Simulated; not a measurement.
## Ti (P6_3/mmc, 2 atoms in the cell): vibrational entropy S against temperature, fitted and tested on a withheld row

System: Ti (P6_3/mmc, 2 atoms in the cell), 2 Ti in the cell. Cell as run: a = 2.900, b = 2.900, c = 4.588 Å, angles 90.0, 90.0, 120.0°, 2 atoms. From the study “Ti (P6_3/mmc, 2 atoms in the cell): from the cell to its phonons”.

Method: DFT PBEsol, scalar-relativistic, plane waves, PAW; PAW set soft_1. Settings shared by all rows: cutoff 420 eV, 21×21×12 k-mesh, 3×3×2 q-mesh, Methfessel-Paxton occupations, smearing width 0.2 eV, PAW set soft 1. The q mesh stands for a supercell only 8.7 Å across, so branches between the solved wavevectors are rough. These are harmonic frequencies at zero temperature: anharmonic shifts, linewidths and thermal expansion are left out.

Harmonic thermodynamic functions per atom, from the density of states. Interpolated from a 3×3×2 q mesh, rough between the solved points.

The table, with one value held back:

| temperature (K) | vibrational entropy S (J/mol-atom/K) |
| --- | --- |
| 0 | 0.00 |
| 50 | 2.08 |
| 100 | 8.75 |
| 200 | 21.43 |
| 300 | 30.50 |
| 400 | 37.30 |
| 500 | 42.69 |
| 600 | 47.14 |
| 700 | ? |
| 800 | 54.21 |
| 900 | 57.12 |
| 1000 | 59.73 |

**Question.** What vibrational entropy S should the row at temperature = 700 K hold? Fit a suitable law to the other rows.

**Law.** At high temperature the harmonic entropy is S = 3R [ln(T/θ₀) + 1] + b/T², with kθ₀ the geometric mean of ħω, so S − 3R ln T is a straight line in 1/T² (3R = 24.943 J/(mol K), T in K). Only rows from 300 K up are used. In symbols, S − 3R ln T = c0 + c1 (10⁴/T²), with vibrational entropy S in J/mol-atom/K.

**Fit.** Least squares on 7 rows: the means are 0.0399084 for 10⁴/T² and -112.331 for S − 3R ln T; the sums about the means are Sxx = 0.00797109 and Sxy = 0.0632266. So c1 = Sxy/Sxx = 7.932 and c0 = -112.331 − c1 × 0.0399084 = -112.648.

| temperature (K) | 10⁴/T² | S − 3R ln T | computed | fit | computed − fit |
| --- | --- | --- | --- | --- | --- |
| 300 | 0.11111 | -111.7717 | 30.50 | 30.505 | -0.005 |
| 400 | 0.0625 | -112.1475 | 37.30 | 37.295 | 0.005 |
| 500 | 0.04 | -112.3235 | 42.69 | 42.683 | 0.007 |
| 600 | 0.027778 | -112.4212 | 47.14 | 47.134 | 0.006 |
| 800 | 0.015625 | -112.5269 | 54.21 | 54.213 | -0.003 |
| 900 | 0.012346 | -112.5549 | 57.12 | 57.125 | -0.005 |
| 1000 | 0.01 | -112.5729 | 59.73 | 59.734 | -0.004 |

The intercept is 3R (1 − ln θ₀), so θ₀ = exp(1 − c0/3R) = 249 K, or 173 cm⁻¹.

**Prediction.** At temperature = 700 K, 10⁴/T² = 0.020408, the fit gives S − 3R ln T = -112.4861, so the law predicts 50.920 J/mol-atom/K. The computed value is 50.92 J/mol-atom/K, within one unit of its last digit of the prediction. The row lies between fitted rows, so this is an interpolation.

The run (DFPT phonons, PBEsol, Ti, 2 atoms, k-mesh 21×21×12, cutoff 420 eV, q-mesh 3×3×2) took 8.2 min on 4 threads of Intel Xeon at 2.50GHz (Skylake/Cascade Lake), shared host.

[Hosts, paths, dates, database ids (printed as entryN), source tags and the programs' standing remarks are cut or masked in the printed files.]
